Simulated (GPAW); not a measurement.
Computed results, one entry a study.

```json
{"subject": "Quasiparticle gap of K2Se (Fm-3m) in GPAW", "lattice_ang": [[0.0, 3.838, 3.838], [3.838, 0.0, 3.838], [3.838, 3.838, 0.0]], "atoms": [["K", 0.25, 0.25, 0.25], ["K", 0.75, 0.75, 0.75], ["Se", 0.0, 0.0, 0.0]], "method": "DFT, LDA, plane waves, PAW (and 1 further level or step)", "program": "GPAW 26.7.0", "settings_of_one_run": "cutoff 450 eV, GPAW PAW setups 1.2.1 data release, 2×2×2 k-mesh, nbands 390", "notes": "The cell and positions come from the Crystallography Open Database and are kept as given unless a step says otherwise. Limits: no spin-orbit coupling. Bands and cutoff are finite, so the gap is not at the basis limit. The miss can reach some tenths of an eV and take either sign; the mesh is an error of its own. The 2×2×2 mesh is coarse for this cell, which bears on the long-range parts of exchange and screening.", "results": {"lda_gap": "1.90 eV, indirect", "g0w0_gap_on_the_mesh": "3.51 eV", "gw_settings": "2×2×2 mesh, 176 bands, screening to 78 eV, Godby-Needs plasmon pole", "known_limits": "not at the basis limit; no spin-orbit coupling; coarse k mesh"}}
```

Wall times in the study that this comes from, which may hold more runs than are used here (GPAW, LDA, K2Se, 3 atoms, cutoff 450 eV), on shared hosts:

| run | k-mesh | bands | screening cutoff | frequencies | hardware | wall time |
| --- | --- | --- | --- | --- | --- | --- |
| SCF | 6×6×6 | – | – | – | 4 MPI ranks of Arm Neoverse V2 | 8.3 s |
| states at fixed density | 2×2×2 | 390 | – | – | 3 MPI ranks of Arm Neoverse V2 | 17 s |
| G0W0 | 2×2×2 | 176 | 78 eV | plasmon pole | 4 MPI ranks of Arm Neoverse V2 | 10 s |

Each time is that of one step. Some steps read the files of earlier runs, which need not all be listed here.

[Paths, hosts, dates, memory and timing lines, banners, echoed tables and standing remarks are left out of the program output.]

[Logs are printed without paths, hosts, clocks, repeated set-up lines and the standing remarks that a program may print on its own settings, such as how far it seeks lower states.]

[Runs of the session that timed out or met a known fault of the program may be left out.]

[Hosts, paths, dates, database ids (printed as entryN), source tags and the programs' standing remarks are cut or masked in the printed files.]
